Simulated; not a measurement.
# Sc_Al (0) in a 72-atom cell of AlN (P6_3mc), part 2 of 2

How does the lattice of AlN (P6_3mc) respond to Sc_Al at charge 0, and which states lie at the filling edge? The model is a cell of 72 host atoms with 1 Al taken out and 1 Sc put in.

Plane-wave PAW DFT, r2SCAN; relaxation and single points of a defect supercell.

So far: The starting structure; Relaxing the atoms, r2SCAN.

**3. Single point on the relaxed structure**

Level of this step: plane-wave PAW DFT, r2SCAN; single point of a neutral defect supercell on the structure relaxed with r2SCAN; PAW set soft_1.

Defect states can disperse in a cell of this size, so the energy is taken again at a 2×2×2 shifted mesh, on the relaxed structure. This run also reports how far each state near the gap is spread.

The sampling is now a 2×2×2 shifted mesh.

q0.point/input.yaml reads:

```yaml
crystal:
  checkpoint: "../q0.relax.run"
  host: checkpoint
basis:
  ecutwfc: 500
  xc_grid: 2
hamiltonian:
  xc: r2scan
  pseudopotentials: { kind: paw, paw: { folder: soft_1 } }
kpoints:
  mp_grid: { grid: [2, 2, 2], shift: [0.5, 0.5, 0.5] }
scf:
  occupations: { method: fermi_dirac, width: 0.01 }
  max_iter: 60
output:
  forces: true
  eigenvalues: true
  charged_corrections:
    epsilon: [4.49, 4.49, 4.72]
    static_epsilon: [8.15, 8.15, 9.65]
    defect_position: [0.444444, 0.555556, 0.499602]
  eigenstates: { localisation: true }
  populations: true
  band_densities: [{ bands: [v1, v1] }, { bands: [c1, c1] }]
  write_density: true
  write_potential: true
  volumetric_format: npy
  elf: true
checkpoint:
  read: "../q0.relax.run"
  write: "../q0.point.run"
  compress: false
  write_wavefunctions: false
  write_every: 100000
```

Command:

```
$ dft run input.yaml --threads 4 --pin off --max-ram 7536MiB --backend cpu --events-out ev --progress --plain --runs-dir out
```

Numbers of over 12 decimals in the logs are rounded to 6 here.

Log:

```text
[...]
crystal.checkpoint: the structure is that of <dir>, a `relax` run, at its step 6: its result, under r2scan at a charge of 0 e; 72 atoms read, 0 with a starting moment; crystal.structure_sha256 for this input is
[...]
Crystal: 72 atoms, lattice volume = 748.907 Å³
Basis set: ecut = 500 eV, 18913 PW (Γ), exchange–correlation on 144×144×150 points (8 copies of the dense FFT grid, shifted against one another)
Bands: 220, of which v1, the nominal top of the filled ones, is band 148 counted from 1 (147 counted from 0)
Symmetry: 1 space group operations
[...]
k-points: 4 of 8 (time reversal used)
[...]
SCF iter   6: F=-35025.462161 eV  HF=-35025.462161 eV  |F-HF|=3.19e-8  |Δ(HF+E_count)|=   4.13e-8  Δρ=3.31e-6  dr2=6.91e-8  dr2_τ=1.21e-8  ethr=3.38e-11  ⟨swp⟩=8.8  Hψ=5431  notcnv=0
SCF 1 converged in 6 iterations: F = -35025.462161 eV  dr2 = 6.91e-8
[...]
SCF converged after 6 iterations
Free energy (F): -35025.462161 eV
[...]
Internal energy: -35025.462161 eV  (E = F + TS)
E sigma→0 (E₀):  -35025.462161 eV
Fermi energy:    9.601157 eV
[...]
--- Forces (eV/Å), atoms counted from 1 ---
  atom   1  Al     0.02730463    -0.01968496    -0.02080329
  atom   2  Al     0.00733049     0.02145428     0.00463321
  [... 6 atoms left out ...]
  atom   9  Al     0.02348439    -0.02856692    -0.04374512
  [... 1 atom left out ...]
  atom  11  N      0.06905598    -0.03440443     0.02674948
  [... 1 atom left out ...]
  atom  13  Al     0.04586640    -0.01045023    -0.02217925
  [... 19 atoms left out ...]
  atom  33  Al     0.03325876    -0.02045918    -0.01823716
  atom  34  Sc    -0.09514869     0.05933060    -0.07125488
  atom  35  N      0.06987037    -0.03937007     0.01931634
  atom  36  N     -0.04780535     0.03052191     0.04388706
  atom  37  Al     0.01633953    -0.01293093    -0.03267167
  [... 2 atoms left out ...]
  atom  40  N     -0.04478490     0.02071336     0.05339302
  [... 2 atoms left out ...]
  atom  43  N      0.06231068    -0.04126160     0.02401171
  [... 29 atoms left out ...]
  max |Σ_I F_I| component: 3.35e-2 eV/Å
--- Band table (eV) ---
[...]
[... further k-points left out ...]
--- Löwdin populations: 72 sites ---
  site symbol       q [e]
     0     Al      1.8632
     1     Al      1.8765
  [... 6 atoms left out ...]
     8     Al      1.8760
  [... 1 atom left out ...]
    10      N      6.0066
  [... 1 atom left out ...]
    12     Al      1.8804
  [... 19 atoms left out ...]
    32     Al      1.8757
    33     Sc      9.9353
    34      N      6.0035
    35      N      6.0588
    36     Al      1.8805
  [... 2 atoms left out ...]
    39      N      6.0092
  [... 2 atoms left out ...]
    42      N      6.0064
  [... 29 atoms left out ...]
  spilling = 0.008169 (of n_electrons = 296.000000)
--- Band densities, each state counted as filled ---
  window                                       electrons  max residual (eV)  cut levels
  bands: [v1, v1]                               2.000000             1.8e-9           0
  bands: [c1, c1]                               2.000000             6.1e-5           0
```

It took 89 s on 4 threads of Intel Xeon Platinum 8259CL at 2.50GHz (Skylake/Cascade Lake), shared host; peak memory 4.1 GiB; 5.3 min of CPU time.

Under r2SCAN at a 2×2×2 shifted mesh the largest force component on this structure is 0.10 eV/Å.

From eigenstates.tsv, first k-point; energies on the run's zero. The participation number counts the atoms that a state is spread over, of 72; bands count from 0.

```tsv
spin	band	energy (eV)	occupation	participation	largest share on	share
both	142	6.577	2.00	20.6	N11	0.15
both	143	6.628	2.00	43.9	N19	0.04
both	144	6.701	2.00	36.4	N43	0.07
both	145	6.742	2.00	36.2	N40	0.06
both	146	6.807	2.00	14.8	N35	0.18
both	147	6.845	2.00	43.0	N43	0.05
both	148	12.343	0.00	6.5	Sc34	0.37
both	149	12.454	0.00	4.2	Sc34	0.47
both	150	12.606	0.00	3.5	Sc34	0.53
both	151	12.771	0.00	4.1	Sc34	0.48
both	152	12.870	0.00	11.9	Sc34	0.27
```

Under r2SCAN at the first k-point of a 2×2×2 shifted mesh, the highest filled state is spread over 43 of 72 atoms, and the lowest empty one, 5.50 eV above it, is spread over 7 of 72 atoms.

Löwdin populations of the atoms near the centre, and their excess over far atoms of the same element, which can also hold differences between inequivalent host sites (the log counts sites from 0):

```tsv
atom	distance from the centre (Å)	electrons	excess
Sc34	0.04	9.935	-
N40	2.02	6.009	-0.062
N35	2.04	6.004	-0.068
N11	2.04	6.007	-0.065
N43	2.05	6.006	-0.065
N36	3.04	6.059	-0.013
Al37	3.11	1.880	0.018
Al13	3.11	1.880	0.018
```

Smooth density of the highest filled band in the ac plane at fractional y = 0.556, through the centre, with atoms of Al and N and Sc within 0.45 Å of it.

Ten steps, logarithmic in the rise over the least value, from '_' (0.01 × 1e-2 Å⁻³) to '@' (6.44 × 1e-2 Å⁻³), each cell a mean:
```
..________::--::::..________..::::::..______..::::::
__________..::::..__________..::....________..::::..
..________..::--::..________..::--::__________..::::
____________..::..__..::..____..::..__________......
..::----::..______::==++++==..______..----::..______
::==**##++--..__..==##@@%%**--..__::==**##++--..____
::++%%%%**==::__..--**@@@@**--..__::==##%%##==::____
::++%%%%**--..__..--##@@@@++::____..==**%%**==..____
::++%%%%**--..__..==##@@%%**--..__..==**%%**==..____
..==++**==::____..--++****==::____..--++++++--______
__..::--..____....::==++==--..______..::::::..______
::..______..::::----++****++--::....________..::::::
::..______..::------==##**==----::....____..::--::::
::..____....::----::--****----==--..______..::----::
..________..::::::....----::------..________::----::
____________....____......__......____________..::..
..::--==--..______..--++==--..______..------..______
::++####++--..__..--**%%%%**--..__..--**##**==::__..
--++%%@@##--..__..--**@@@@**--..__::==##@@%%++--....
::++%%%%**--..__..==##@@%%++::____::++##%%##==::____
--**%%%%**--..__..==##@@%%++::____::++##%%##==..____
::==****==::______--++****==..____..--++**++--______
__::----..__....____::----..____..____::--::..______
..________::----::..________..::::::..______..::::::
```
Columns run along a (9.3 Å), rows up along c (10.0 Å). Atoms in or near the plane, at fractional coordinates: Al at (0.11, 0.50), N at (0.11, 0.19), Al at (0.11, 0.00), N at (0.11, 0.69), Sc at (0.44, 0.50), N at (0.44, 0.19), Al at (0.44, 0.00), N at (0.44, 0.70), Al at (0.78, 0.50), N at (0.78, 0.19), Al at (0.78, 0.00), N at (0.78, 0.69).

Smooth density of the lowest empty band in the ac plane at fractional y = 0.556, through the centre, with atoms of Al and N and Sc within 0.45 Å of it.

Ten steps, logarithmic in the rise over the least value, from '_' (0.00 Å⁻³) to '@' (0.48 Å⁻³), each cell a mean:
```
____________________________________________________
____________________________________________________
____________________________________________________
____________........______........__________________
..__________..::::::..____::::::....______________..
......______..::::----..::----::....________........
____..________....::==--==--::..__________..________
____....____________::..::..__________....__________
____....____..::::::::__..::--::::..____....________
__________::::--==++++::--++++==--::..______________
________..::--====**########**++==--::..____________
________..::::----==##@@@@##====--::::______________
__________........++@@@@@@##--......________________
________________::++##**##**--______________________
________..........----..::--::____......____________
__________............____..______....______________
____________....____________________________________
____________________________________________________
______..______________________________....__________
______..______________________________..____________
____________________________________________________
____________________________________________________
____________________________________________________
____________________________________________________
```
Columns run along a (9.3 Å), rows up along c (10.0 Å). Atoms in or near the plane, at fractional coordinates: Al at (0.11, 0.50), N at (0.11, 0.19), Al at (0.11, 0.00), N at (0.11, 0.69), Sc at (0.44, 0.50), N at (0.44, 0.19), Al at (0.44, 0.00), N at (0.44, 0.70), Al at (0.78, 0.50), N at (0.78, 0.19), Al at (0.78, 0.00), N at (0.78, 0.69).

Valence density in the ac plane at fractional y = 0.556, through the centre, with atoms of Al and N and Sc within 0.45 Å of it. It is the smooth field of the valence electrons, not physical close to the nuclei.

Ten steps, logarithmic in the rise over the least value, from '_' (0.1 e/Å³) to '@' (7.7 e/Å³), each cell a mean:
```
--::____..--====----..____::--====--::..__..::--====
--::....::----==----::....::--====--::......::--====
::........::::--::::........::----::........::::----
................................................::::
..::::--::::......::--------::......::::--::::......
--==++++++--::..::==++****++--::..::==++**++==::....
==**######==::::--++##%%%%**==::::--++##%%##++--::::
==**%%%%##==::..::==##%%##**==::..--++##%%##++--::::
--++**##++--......--++****==::....::==**##**==::....
::--====--::..____::--====--..____..--======--..____
....::::::........--**%%##++::........::::::........
::..____..::::::::++%%@@@@##==::::::::______::::----
--::____..--------++%%@@@@##==------::..__..::--====
--::....::----------++##**==--------::......::--====
::........::::--::....::::..::::--::::......::::----
................................................::::
..::::::::........::::----::........::::::::::......
--==++++==--::..::--++**++==--....::==++++++==::....
==**####**==::::--==##%%##**==::::--++######++--::::
==**%%%%##==::..::==##%%%%**==::..--++##%%##++--::::
--++**##++--::....--++****++--....::==**##**==::....
::--====--::..__..::--====--..____..--======--..____
..::::::::............................::::::........
::..____..::------::..____..::----::::______::::----
```
Columns run along a (9.3 Å), rows up along c (10.0 Å). Atoms in or near the plane, at fractional coordinates: Al at (0.11, 0.50), N at (0.11, 0.19), Al at (0.11, 0.00), N at (0.11, 0.69), Sc at (0.44, 0.50), N at (0.44, 0.19), Al at (0.44, 0.00), N at (0.44, 0.70), Al at (0.78, 0.50), N at (0.78, 0.19), Al at (0.78, 0.00), N at (0.78, 0.69).

**4. What came out**

```yaml
charge: 0
total_moment: none, the run has no spin polarisation
energy_gained_in_the_first_finished_relaxation_of_this_state_as_set_up: 3.41 eV, from the randomly displaced start
largest_displacement_from_the_ideal_sites: 0.16 Å
neighbours_of_sc34: N 2.02, N 2.03, N 2.03, N 2.07, N 2.99, Al 3.07, Al 3.07, Al 3.07, Al 3.13, Al 3.13, Al 3.13 Å
move_of_sc34_off_its_site: 0.05 Å
highest_filled_state_at_the_first_k_point: spread over 43 of 72 atoms
lowest_empty_state_at_the_first_k_point: 5.50 eV above it, spread over 7 of 72 atoms
```

In words: At charge 0 the cell relaxes by 3.41 eV from its start (a figure that depends in part on that start) in its first finished relaxation; after the last one (r2SCAN) atoms stand up to 0.16 Å from the ideal sites; at the first k-point the highest filled state is spread over 43 of 72 atoms and the lowest empty one lies 5.50 eV above it. place-levels (r2SCAN) holds charge 0 at 0 μB, and puts (+1/0) at -0.01 eV (with band filling) and (0/−1) at 5.11 eV above the valence top, with a gap of 4.88 eV. The energy fell by 3.409 eV from the randomly displaced start; against the sites as typed, N11 ends farthest off, by 0.16 Å, once the mean shift is taken out. Limits: r2SCAN makes the gap too small and tends to spread out bound carriers.

[Logs are printed without paths, hosts, clocks, repeated set-up lines and the standing remarks that a program may print on its own settings, such as how far it seeks lower states.]

[Hosts, paths, dates, database ids (printed as entryN), source tags and the programs' standing remarks are cut or masked in the printed files.]

[A defect's name tells the site on which it was built; relaxed atoms can leave that site.]

[For some hosts the program warned that the k-mesh of the response run may be too coarse for force constants and the static dielectric constant; such warnings are not shown here.]
